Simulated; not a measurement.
**The hydrogen interstitial H_i (bond centre, by S) in MgS (F-43m) at charge 0**

One charge state (0) of a hydrogen interstitial in MgS (F-43m), run in a cell of 54 host atoms with 1 H put in.

Main program and level: unnamed code; plane-wave PAW DFT, r2SCAN; relaxation and single points of a defect supercell.

## Step 1: The starting structure

The cell holds 55 atoms: 27 Mg, 27 S and 1 H. Its edges and angles: a = 12.014 Å, b = 12.014 Å, c = 12.014 Å, α = 60.0°, β = 60.0°, γ = 60.0°. It derives from MgS (space group F-43m). Nearest the centre at fractional (0.375, 0.375, 0.542): H55 at 0.00 Å, Mg29 at 1.23 Å, S28 at 1.23 Å, S30 at 3.09 Å, S24 at 3.09 Å, S12 at 3.09 Å, Mg33 at 3.09 Å, Mg45 at 3.09 Å.

Known beforehand: the electronic dielectric constant, 4.14, and the static one, 6.73, computed on the host (DFPT, PBEsol, on the r2SCAN cell), and a cell off the functional's own equilibrium shifts the ionic part.

The cell's shortest repeat is 12.0 Å.

Spin is on, and the cell's moment is fixed at 1 μB.

## Step 2: Relaxing the atoms, r2SCAN

Random displacements of about 0.05 Å break the site symmetry at the start, so that the relaxation can reach a distorted minimum if there is one. Forces are taken at one point at (¼, ¼, ¼). The electron count is odd, so at least one spin is unpaired; this run locks the moment at 1 μB.

q0_M1.relax/input.yaml reads:

```yaml
crystal:
  lattice:
    - [0.0, 8.49516063, 8.49516063]
    - [8.49516063, 0.0, 8.49516063]
    - [8.49516063, 8.49516063, 0.0]
  atoms:
    - { symbol: Mg, position: [0.0, 0.0, 0.0] }
    - { symbol: S, position: [0.08333333, 0.08333333, 0.08333333] }
    - { symbol: Mg, position: [0.0, 0.0, 0.33333333] }
    - { symbol: S, position: [0.08333333, 0.08333333, 0.41666667] }
    - { symbol: Mg, position: [0.0, 0.0, 0.66666667] }
    - { symbol: S, position: [0.08333333, 0.08333333, 0.75] }
    - { symbol: Mg, position: [0.0, 0.33333333, 0.0] }
    - { symbol: S, position: [0.08333333, 0.41666667, 0.08333333] }
    - { symbol: Mg, position: [0.0, 0.33333333, 0.33333333] }
    - { symbol: S, position: [0.08333333, 0.41666667, 0.41666667] }
    - { symbol: Mg, position: [0.0, 0.33333333, 0.66666667] }
    - { symbol: S, position: [0.08333333, 0.41666667, 0.75] }
    - { symbol: Mg, position: [0.0, 0.66666667, 0.0] }
    - { symbol: S, position: [0.08333333, 0.75, 0.08333333] }
    - { symbol: Mg, position: [0.0, 0.66666667, 0.33333333] }
    - { symbol: S, position: [0.08333333, 0.75, 0.41666667] }
    - { symbol: Mg, position: [0.0, 0.66666667, 0.66666667] }
    - { symbol: S, position: [0.08333333, 0.75, 0.75] }
    - { symbol: Mg, position: [0.33333333, 0.0, 0.0] }
    - { symbol: S, position: [0.41666667, 0.08333333, 0.08333333] }
    - { symbol: Mg, position: [0.33333333, 0.0, 0.33333333] }
    - { symbol: S, position: [0.41666667, 0.08333333, 0.41666667] }
    - { symbol: Mg, position: [0.33333333, 0.0, 0.66666667] }
    - { symbol: S, position: [0.41666667, 0.08333333, 0.75] }
    - { symbol: Mg, position: [0.33333333, 0.33333333, 0.0] }
    - { symbol: S, position: [0.41666667, 0.41666667, 0.08333333] }
    - { symbol: Mg, position: [0.33333333, 0.33333333, 0.33333333] }
    - { symbol: S, position: [0.41666667, 0.41666667, 0.41666667] }
    - { symbol: Mg, position: [0.33333333, 0.33333333, 0.66666667] }
    - { symbol: S, position: [0.41666667, 0.41666667, 0.75] }
    - { symbol: Mg, position: [0.33333333, 0.66666667, 0.0] }
    - { symbol: S, position: [0.41666667, 0.75, 0.08333333] }
    - { symbol: Mg, position: [0.33333333, 0.66666667, 0.33333333] }
    - { symbol: S, position: [0.41666667, 0.75, 0.41666667] }
    - { symbol: Mg, position: [0.33333333, 0.66666667, 0.66666667] }
    - { symbol: S, position: [0.41666667, 0.75, 0.75] }
    - { symbol: Mg, position: [0.66666667, 0.0, 0.0] }
    - { symbol: S, position: [0.75, 0.08333333, 0.08333333] }
    - { symbol: Mg, position: [0.66666667, 0.0, 0.33333333] }
    - { symbol: S, position: [0.75, 0.08333333, 0.41666667] }
    - { symbol: Mg, position: [0.66666667, 0.0, 0.66666667] }
    - { symbol: S, position: [0.75, 0.08333333, 0.75] }
    - { symbol: Mg, position: [0.66666667, 0.33333333, 0.0] }
    - { symbol: S, position: [0.75, 0.41666667, 0.08333333] }
    - { symbol: Mg, position: [0.66666667, 0.33333333, 0.33333333] }
    - { symbol: S, position: [0.75, 0.41666667, 0.41666667] }
    - { symbol: Mg, position: [0.66666667, 0.33333333, 0.66666667] }
    - { symbol: S, position: [0.75, 0.41666667, 0.75] }
    - { symbol: Mg, position: [0.66666667, 0.66666667, 0.0] }
    - { symbol: S, position: [0.75, 0.75, 0.08333333] }
    - { symbol: Mg, position: [0.66666667, 0.66666667, 0.33333333] }
    - { symbol: S, position: [0.75, 0.75, 0.41666667] }
    - { symbol: Mg, position: [0.66666667, 0.66666667, 0.66666667] }
    - { symbol: S, position: [0.75, 0.75, 0.75] }
    - { symbol: H, position: [0.375, 0.375, 0.541667] }
  host:
    repeats: [3, 3, 3]
    atoms:
      - { symbol: Mg, position: [0.0, 0.0, 0.0] }
      - { symbol: S, position: [0.25, 0.25, 0.25] }
basis:
  ecutwfc: 500
  xc_grid: 2
hamiltonian:
  xc: r2scan
  pseudopotentials: { kind: paw, paw: { folder: soft_1 } }
kpoints:
  mp_grid: { grid: [1, 1, 1], shift: [0.25, 0.25, 0.25] }
magnetization:
  spin_polarized: true
  initial_magnetization: 1
  spin_locking: { lock_magnetization: hard }
scf:
  occupations: { method: fixed }
  max_iter: 60
output:
  forces: true
  charged_corrections:
    epsilon: 4.14
    static_epsilon: 6.73
    defect_position: [0.375, 0.375, 0.541667]
relax:
  f_tol: 0.02
  max_steps: 80
  random_displacement: { amplitude: 0.05, seed: 7706 }
checkpoint:
  write: "../q0_M1.relax.run"
  compress: false
  write_wavefunctions: true
  write_every: 100000
```

Started as:

```sh
$ dft run input.yaml --threads 8 --pin off --max-ram 15073MiB --backend cpu --events-out ev --progress --plain --runs-dir out
```

Numbers of over 12 decimals in the logs are rounded to 6 here.

Output:

```text
[... repeated set-up lines and file paths are left out, and long positions are rounded to six places ...]
Warning: This run holds its total moment fixed (magnetization.spin_locking.lock_magnetization: hard) and mixes its density by anderson or broyden (scf.mixing.algorithm, typed or taken by auto). [...]
Engine: dft, x86_64-unknown-linux-gnu
Pseudopotentials: kind: paw
Pseudopotential: Mg, paw, valence charge 10, recommended cutoff 500 eV (meta_gga), soft_1/Mg.paw
Pseudopotential: S, paw, valence charge 6, recommended cutoff 500 eV (meta_gga), soft_1/S.paw
Pseudopotential: H, paw, valence charge 1, recommended cutoff 500 eV (meta_gga), soft_1/H.paw
Functional definition: r2SCAN
  parameter k0 = 0.174
  parameter k1 = 0.065
  parameter a1 = 4.9479
  exchange = r2scan_x(k0 = k0, k1 = k1, a1 = a1)
  correlation = r2scan_c
Crystal: 55 atoms, lattice volume = 1226.153 Å³
Basis set: ecut = 500 eV, 30923 PW (Γ), exchange–correlation on 180×180×180 points (8 copies of the dense FFT grid, shifted against one another)
Bands: 272, of which v1, the nominal top of the filled ones, is band 217 counted from 1 (216 counted from 0)
Symmetry: 1 space group operations
k-points: 1
Non-local potential: Mg, projectors of the file, l = 0: 3, l = 1: 2, l = 2: 1
Non-local potential: S, projectors of the file, l = 0: 2, l = 1: 2, l = 2: 1
Non-local potential: H, projectors of the file, l = 0: 2, l = 1: 1
PAW form: soft (Blöchl's): semilocal exchange-correlation on the pseudo side does not see the compensation charge
PAW frozen core: Mg, regenerated for the run's functional (the file was generated under x = pbe(κ = 0.804, μ = 0.219515), c = pbe(β = 0.066725))
PAW frozen core: S, regenerated for the run's functional (the file was generated under x = pbe(κ = 0.804, μ = 0.219515), c = pbe(β = 0.066725))
PAW one-centre angular grid: Mg, 302 points (default); XC on 224 Gauss nodes
PAW one-centre angular grid: S, 302 points (default); XC on 160 Gauss nodes
PAW one-centre angular grid: H, 302 points (default); XC on 160 Gauss nodes
Initial density: superposition of atomic densities (chi_scale 0.1, normalization cell, long waves kept (reshape's long-wave potential 0.02 eV rms))
Starting moments: Σ|m| = 1 μB on 55 of 55 sites
Initial wavefunctions: pseudopotential atomic-orbital guess
Functional: x = r2scan, c = r2scan; τ floored in thin density (d = 2e-4 eV/Å³)
SCF iter   1: F=—  HF=-76563.834944 eV  |F-HF|=—  |Δ(HF+E_count)|=         —  Δρ=2.21e-2 (↑2.01e-2 ↓2.21e-2)  dr2=2.01e1  dr2_τ=1.21e-1  dr2_m=2.01e-2  M=1.000 μB ∫|m|=1.000 μB  β_m=1.20  ethr=3.10e-3  ⟨swp⟩=5.0  Hψ=1792  notcnv=0  defer=102
preconditioner: auto → Resta (q_TF=auto, 2.294 Å⁻¹)  ε∞=3.6  [insulator: Δε(μ)=0.574 eV  Ē_g=8.362 eV  n_scr=258 (ndim 8)  ℏωp=13.5 eV  f_vac=0.000  ε∞_Penn≈3.6]
spin=Collinear: Resta preconditioning applied to the charge; magnetization (m = ρ↑ − ρ↓) channel mixes plain (no charge-response kernel on spin).
SCF iter   2: F=—  HF=-76563.763033 eV  |F-HF|=—  |Δ(HF+E_count)|=   7.19e-2  Δρ=1.51e-2 (↑1.51e-2 ↓1.46e-2)  dr2=1.02e1  dr2_τ=3.65e-2  dr2_m=5.66e-3  M=1.000 μB ∫|m|=1.044 μB  β_m=1.20  ethr=3.10e-3  ⟨swp⟩=3.5  Hψ=779  notcnv=0  defer=104  κ⁻¹=1.0e0(r=1)
SCF iter   3: F=—  HF=-76565.205919 eV  |F-HF|=—  |Δ(HF+E_count)|=    1.44e0  Δρ=5.10e-3 (↑5.10e-3 ↓4.59e-3)  dr2=1.51e0  dr2_τ=6.38e-3  dr2_m=1.58e-2  M=1.000 μB ∫|m|=1.152 μB  β_m=1.20  ethr=2.36e-3  ⟨swp⟩=4.5  Hψ=911  notcnv=0  defer=104  κ⁻¹=2.3e-2(r=2)
SCF iter   4: F=—  HF=-76565.421235 eV  |F-HF|=—  |Δ(HF+E_count)|=   2.15e-1  Δρ=3.15e-3 (↑2.84e-3 ↓3.15e-3)  dr2=6.32e-1  dr2_τ=2.63e-3  dr2_m=2.63e-3  M=1.000 μB ∫|m|=1.125 μB  β_m=1.20  ethr=3.48e-4  ⟨swp⟩=3.5  Hψ=892  notcnv=0  defer=106  κ⁻¹=2.0e-2(r=3)
SCF iter   5: F=—  HF=-76565.532453 eV  |F-HF|=—  |Δ(HF+E_count)|=   1.11e-1  Δρ=1.86e-3 (↑1.86e-3 ↓1.13e-3)  dr2=1.11e-1  dr2_τ=1.19e-3  dr2_m=1.23e-2  M=1.000 μB ∫|m|=1.103 μB  β_m=1.20  ethr=1.46e-4  ⟨swp⟩=4.5  Hψ=832  notcnv=0  defer=107  κ⁻¹=4.2e-3(r=4)
SCF iter   6: F=—  HF=-76565.562401 eV  |F-HF|=—  |Δ(HF+E_count)|=   2.99e-2  Δρ=1.22e-3 (↑1.22e-3 ↓9.73e-4)  dr2=6.60e-2  dr2_τ=3.94e-4  dr2_m=1.35e-3  M=1.000 μB ∫|m|=1.095 μB  β_m=1.20  ethr=2.55e-5  ⟨swp⟩=4.0  Hψ=1052  notcnv=0  defer=107  κ⁻¹=9.6e-4(r=5)
SCF iter   7: F=—  HF=-76565.563233 eV  |F-HF|=—  |Δ(HF+E_count)|=   8.32e-4  Δρ=7.30e-4 (↑7.30e-4 ↓6.51e-4)  dr2=2.05e-2  dr2_τ=1.24e-4  dr2_m=4.47e-4  M=1.000 μB ∫|m|=1.093 μB  β_m=1.20  ethr=1.52e-5  ⟨swp⟩=5.5  Hψ=943  notcnv=0  defer=107  κ⁻¹=6.0e-4(r=6)
SCF iter   8: F=—  HF=-76565.569315 eV  |F-HF|=—  |Δ(HF+E_count)|=   6.08e-3  Δρ=2.33e-4 (↑2.33e-4 ↓2.19e-4)  dr2=2.30e-3  dr2_τ=2.43e-5  dr2_m=4.08e-5  M=1.000 μB ∫|m|=1.093 μB  β_m=1.20  ethr=4.74e-6  ⟨swp⟩=3.5  Hψ=1079  notcnv=0  defer=107  κ⁻¹=8.5e-5(r=7)
SCF iter   9: F=—  HF=-76565.570498 eV  |F-HF|=—  |Δ(HF+E_count)|=   1.18e-3  Δρ=1.57e-4 (↑1.57e-4 ↓1.51e-4)  dr2=1.06e-3  dr2_τ=8.46e-6  dr2_m=1.40e-5  M=1.000 μB ∫|m|=1.096 μB  β_m=1.20  ethr=5.32e-7  ⟨swp⟩=2.0  Hψ=852  notcnv=0  defer=107  κ⁻¹=2.6e-5(r=8)
SCF iter  10: F=—  HF=-76565.571152 eV  |F-HF|=—  |Δ(HF+E_count)|=   6.53e-4  Δρ=4.27e-5 (↑4.08e-5 ↓4.27e-5)  dr2=7.55e-5  dr2_τ=5.62e-7  dr2_m=3.94e-6  M=1.000 μB ∫|m|=1.096 μB  β_m=1.20  ethr=2.45e-7  ⟨swp⟩=3.0  Hψ=881  notcnv=0  defer=107  κ⁻¹=6.9e-6(r=8)
SCF iter  11: F=—  HF=-76565.571183 eV  |F-HF|=—  |Δ(HF+E_count)|=   3.17e-5  Δρ=2.69e-5 (↑2.64e-5 ↓2.69e-5)  dr2=2.75e-5  dr2_τ=2.60e-7  dr2_m=1.33e-7  M=1.000 μB ∫|m|=1.095 μB  β_m=1.20  ethr=1.74e-8  ⟨swp⟩=2.5  Hψ=701  notcnv=0  defer=107  κ⁻¹=1.1e-5(r=8)
SCF iter  12: F=—  HF=-76565.571198 eV  |F-HF|=—  |Δ(HF+E_count)|=   1.48e-5  Δρ=1.45e-5 (↑1.38e-5 ↓1.45e-5)  dr2=7.22e-6  dr2_τ=9.41e-8  dr2_m=1.33e-7  M=1.000 μB ∫|m|=1.095 μB  β_m=1.20  ethr=2.31e-9  ⟨swp⟩=3.0  Hψ=1782  notcnv=0  κ⁻¹=4.5e-6(r=8)
SCF iter  13: F=-76565.571205 eV  HF=-76565.571204 eV  |F-HF|=7.28e-7  |Δ(HF+E_count)|=   6.35e-6  Δρ=6.52e-6 (↑6.52e-6 ↓5.98e-6)  dr2=1.78e-6  dr2_τ=1.40e-8  dr2_m=3.29e-8  M=1.000 μB ∫|m|=1.095 μB  ethr=1.67e-9  ⟨swp⟩=4.5  Hψ=1558  notcnv=0
SCF 1 converged in 13 iterations: F = -76565.571205 eV  dr2 = 1.78e-6
  greatest PAW one-centre occupation: 1.000 electrons in one spin orbital (limit 2), on the Mg atom at site 4 (counted from 0), in its partial waves of l = 0
relax step   1: F+E_penalty+E_count = -76565.57120520 eV  Δ(F+E_penalty+E_count) = +0.000e0 eV  max|allowed force component| = 9.359e0 eV/Å  Δτ_max = 0.0000 Å  (13 SCF iters, dr2 threshold 1.00e-5 eV, accepted)
[... the SCF cycles and remarks between the steps are left out from here to the last step ...]
[...]
relax step  21: F+E_penalty+E_count = -76571.43587349 eV  Δ(F+E_penalty+E_count) = -1.176e-7 eV  max|allowed force component| = 1.514e-2 eV/Å  Δτ_max = 0.0000 Å  (3 SCF iters, accepted)
relax step  22: F+E_penalty+E_count = -76571.43621523 eV  Δ(F+E_penalty+E_count) = -3.417e-4 eV  max|allowed force component| = 5.085e-3 eV/Å  Δτ_max = 0.0494 Å  (9 SCF iters, accepted)
SCF iter   1: F=—  HF=-76571.432002 eV  |F-HF|=—  |Δ(HF+E_count)|=         —  Δρ=3.16e-4 (↑3.16e-4 ↓2.15e-4)  dr2=3.66e-4  dr2_τ=5.36e-5  dr2_m=7.43e-4  M=1.000 μB ∫|m|=1.146 μB  β_m=1.20  ethr=8.69e-7  ⟨swp⟩=5.5  Hψ=1130  notcnv=0  defer=106
SCF iter   2: F=—  HF=-76571.435380 eV  |F-HF|=—  |Δ(HF+E_count)|=   3.38e-3  Δρ=6.94e-5 (↑6.94e-5 ↓5.87e-5)  dr2=1.19e-4  dr2_τ=1.07e-6  dr2_m=9.47e-6  M=1.000 μB ∫|m|=1.146 μB  β_m=1.20  ethr=8.46e-8  ⟨swp⟩=4.0  Hψ=1123  notcnv=0  defer=106  κ⁻¹=1.0e0(r=1)
SCF iter   3: F=—  HF=-76571.435636 eV  |F-HF|=—  |Δ(HF+E_count)|=   2.56e-4  Δρ=4.52e-5 (↑4.52e-5 ↓3.96e-5)  dr2=6.41e-5  dr2_τ=3.47e-7  dr2_m=2.56e-7  M=1.000 μB ∫|m|=1.146 μB  β_m=1.20  ethr=2.75e-8  ⟨swp⟩=2.5  Hψ=715  notcnv=0  defer=103  κ⁻¹=2.4e-2(r=2)
SCF iter   4: F=—  HF=-76571.436214 eV  |F-HF|=—  |Δ(HF+E_count)|=   5.78e-4  Δρ=2.57e-5 (↑1.77e-5 ↓2.57e-5)  dr2=1.90e-5  dr2_τ=7.51e-8  dr2_m=3.43e-7  M=1.000 μB ∫|m|=1.146 μB  β_m=1.20  ethr=1.48e-8  ⟨swp⟩=2.0  Hψ=606  notcnv=0  defer=102  κ⁻¹=7.3e-3(r=3)
SCF iter   5: F=—  HF=-76571.436257 eV  |F-HF|=—  |Δ(HF+E_count)|=   4.26e-5  Δρ=6.63e-6 (↑3.99e-6 ↓6.63e-6)  dr2=1.21e-6  dr2_τ=1.28e-8  dr2_m=8.95e-8  M=1.000 μB ∫|m|=1.146 μB  β_m=1.20  ethr=4.40e-9  ⟨swp⟩=3.0  Hψ=793  notcnv=0  defer=102  κ⁻¹=1.1e-3(r=4)
SCF iter   6: F=—  HF=-76571.436260 eV  |F-HF|=—  |Δ(HF+E_count)|=   3.16e-6  Δρ=4.17e-6 (↑3.74e-6 ↓4.17e-6)  dr2=6.14e-7  dr2_τ=6.43e-9  dr2_m=7.75e-9  M=1.000 μB ∫|m|=1.146 μB  β_m=1.20  ethr=2.80e-10  ⟨swp⟩=3.0  Hψ=819  notcnv=0  defer=102  κ⁻¹=1.7e-4(r=5)
SCF iter   7: F=—  HF=-76571.436261 eV  |F-HF|=—  |Δ(HF+E_count)|=   8.26e-7  Δρ=1.85e-6 (↑1.85e-6 ↓1.76e-6)  dr2=8.88e-8  dr2_τ=1.27e-9  dr2_m=1.47e-9  M=1.000 μB ∫|m|=1.146 μB  β_m=1.20  ethr=2.31e-11  ⟨swp⟩=3.0  Hψ=1772  notcnv=0  κ⁻¹=2.8e-5(r=6)
SCF iter   8: F=-76571.436261 eV  HF=-76571.436261 eV  |F-HF|=5.20e-8  |Δ(HF+E_count)|=   2.10e-7  Δρ=9.39e-7 (↑9.08e-7 ↓9.39e-7)  dr2=2.56e-8  dr2_τ=2.81e-10  dr2_m=1.29e-10  M=1.000 μB ∫|m|=1.146 μB  ethr=2.05e-11  ⟨swp⟩=4.0  Hψ=1475  notcnv=0
SCF 23 converged in 8 iterations: F = -76571.436261 eV  dr2 = 2.56e-8
relax step  23: F+E_penalty+E_count = -76571.43626079 eV  Δ(F+E_penalty+E_count) = -4.556e-5 eV  max|allowed force component| = 2.353e-3 eV/Å  Δτ_max = 0.0242 Å  (8 SCF iters, accepted)
NSCF: frozen V_eff on 1 k-points
the band table was solved once a step of the walk had ended and its energy, with any forces and stress, was formed, with the checks that follow a solve (2631 applications of the Hamiltonian). They found nothing against the state; [...]
iter 1 solved again at ethr=5.95e-12 eV; its pass at ethr=3.10e-3 eV (dr2=2.58e-8 eV) is discarded
SCF iter   1: F=—  HF=-76571.436261 eV  |F-HF|=—  |Δ(HF+E_count)|=         —  Δρ=9.40e-7 (↑9.08e-7 ↓9.40e-7)  dr2=2.57e-8  dr2_τ=2.81e-10  dr2_m=1.29e-10  M=1.000 μB ∫|m|=1.146 μB  β_m=1.20  ethr=5.95e-12  ⟨swp⟩=1.0  Hψ=1510  notcnv=0
SCF iter   2: F=-76571.436261 eV  HF=-76571.436261 eV  |F-HF|=3.12e-8  |Δ(HF+E_count)|=   2.58e-8  Δρ=6.94e-7 (↑6.84e-7 ↓6.94e-7)  dr2=1.47e-8  dr2_τ=1.44e-10  dr2_m=5.27e-12  M=1.000 μB ∫|m|=1.146 μB  ethr=5.93e-12  ⟨swp⟩=3.0  Hψ=988  notcnv=0
SCF 24 converged in 2 iterations: F = -76571.436261 eV  dr2 = 1.47e-8
NSCF: frozen V_eff on 1 k-points
the band table was solved once a step of the walk had ended and its energy, with any forces and stress, was formed, with the checks that follow a solve (1787 applications of the Hamiltonian). They found nothing against the state; [...]
SCF converged after 2 iterations
Stability not checked: this state was not tested for a lower state beside it, because the mixer in use, unlike msr1, does not test its closes by its own steps (another_mixer; see scf.mixing.algorithm and scf.lower_state_search)
Magnetization: 1.0000 μB (217.0000 up, 216.0000 down)
Absolute magnetization: 1.1447 μB (∫|ρ↑−ρ↓|, with the PAW one-centre terms)
Spin contamination: 0.0066 ħ² per cell (⟨S²⟩ above its minimum at these occupations)
Per-site moments (μB) at R_I (Å): [(0.00128765, 1.009752), (-0.000178646, 1.010842), (-1.6656987205190754e-5, 1.010724), [... 52 left out ...]
Free energy (F): -76571.436261 eV
Harris-Foulkes:  -76571.436261 eV  (|F-HF|=3.12e-8)
Internal energy: -76571.436261 eV  (E = F + TS)
E sigma→0 (E₀):  -76571.436261 eV
Fermi energy:    2.838949 (↑ 2.838949, ↓ 2.824574) eV
--- Per-component energies (eV) ---
  E_band       = -10464.037136
  E_kinetic    = 4788.661608
  E_local      = -53533.205175  (includes V_loc(G=0)·N_el)
  E_nonlocal   = 6190.815175
  E_hartree    = 18605.936792
  E_xc         = -2982.032669
  E_vxc        = -3430.296006  (∫ρ·V_xc dr)
  E_paw        = -24893.678795  (= ΣΔE_a)
  E_vpaw       = -1870.617565  (= ΣTr[D̂ρ^β])
  E_aug_tail   = -0.000612  (compensation charges beyond the density's cutoff)
  E_vtau       = 178.731624  (kinetic-family band-sum trace: ∫τ·v_τ [+ j·A + Jᵃ·Aᵃ] dr)
  E_ewald      = -24744.261266
  E_core_change = -3.671319  (= ΣΔE_core)
  E_smearing   = -0.000000  (= −TS)
  E_closure    = 0.000000  (closes the sum)
  Σ components = -76571.436261   (vs F -76571.436261, Δ=0.00e0)
--- Forces (eV/Å), atoms counted from 1 ---
  atom   1  Mg    -0.00006175     0.00139767    -0.00064199
  atom   2  S      0.00012971     0.00041423     0.00047354
  [... 9 atoms left out ...]
  atom  12  S     -0.00301050     0.00012266     0.00010404
  [... 11 atoms left out ...]
  atom  24  S     -0.00081394    -0.00069167    -0.00028224
  [... 2 atoms left out ...]
  atom  27  Mg    -0.00145479    -0.00155254    -0.00161227
  atom  28  S     -0.00018829     0.00090483    -0.00238313
  atom  29  Mg     0.00030653     0.00063268    -0.00239373
  atom  30  S     -0.00115077     0.00037398    -0.00016116
  [... 2 atoms left out ...]
  atom  33  Mg     0.00100740    -0.00129921     0.00060373
  [... 11 atoms left out ...]
  atom  45  Mg    -0.00202737     0.00193204     0.00057363
  [... 1 atom left out ...]
  atom  47  Mg    -0.00037366     0.00009100    -0.00089310
  [... 7 atoms left out ...]
  atom  55  H      0.00043101     0.00015540     0.00035617
  max |Σ_I F_I| component: 4.12e-2 eV/Å
--- Band table (eV) ---
  k-point 0 ↑: bands = ["-73.7053", "-73.7044", "-73.7044", "-73.7037", [... 264 left out ...] "11.0712", "11.2184", "11.2890", "11.2891"]
  k-point 0 ↓: bands = ["-73.7060", "-73.7052", "-73.7051", "-73.7045", [... 264 left out ...] "11.0911", "11.2542", "11.3110", "11.3110"]
--- Relaxed structure (23 steps of the walk, 23 accepted, 0 SCFs on fresh bases) ---
  F+E_penalty+E_count = -76571.43626079 eV   max|allowed force component| = 2.353e-3 eV/Å
  atoms:
    - { symbol: Mg, position: [0.001423, 0.002271, 0.000271] }
    - { symbol: S, position: [0.085177, 0.086013, 0.082905] }
    [... 9 atoms left out ...]
    - { symbol: S, position: [0.083962, 0.420888, 0.750790] }
    [... 11 atoms left out ...]
    - { symbol: S, position: [0.419946, 0.084922, 0.750766] }
    [... 2 atoms left out ...]
    - { symbol: Mg, position: [0.334386, 0.335317, 0.335222] }
    - { symbol: S, position: [0.420062, 0.421026, 0.414520] }
    - { symbol: Mg, position: [0.334433, 0.335365, 0.664928] }
    - { symbol: S, position: [0.418276, 0.419154, 0.748911] }
    [... 2 atoms left out ...]
    - { symbol: Mg, position: [0.335100, 0.670489, 0.332061] }
    [... 11 atoms left out ...]
    - { symbol: Mg, position: [0.669532, 0.335975, 0.332106] }
    [... 1 atom left out ...]
    - { symbol: Mg, position: [0.668349, 0.336316, 0.666255] }
    [... 7 atoms left out ...]
    - { symbol: H, position: [0.251799, 0.253070, 0.582781] }
```

Elapsed: 9.8 min, on 8 threads of Intel Xeon Platinum 8375C at 2.90GHz (Ice Lake), shared host; peak memory 5.2 GiB; 72 min of CPU time.

(Part 1 of 2 ends here.)

[Logs are printed without paths, hosts, clocks, repeated set-up lines and the standing remarks that a program may print on its own settings, such as how far it seeks lower states.]

[Hosts, paths, dates, database ids (printed as entryN), source tags and the programs' standing remarks are cut or masked in the printed files.]

[A defect's name tells the site on which it was built; relaxed atoms can leave that site.]

[For some hosts the program warned that the k-mesh of the response run may be too coarse for force constants and the static dielectric constant; such warnings are not shown here.]
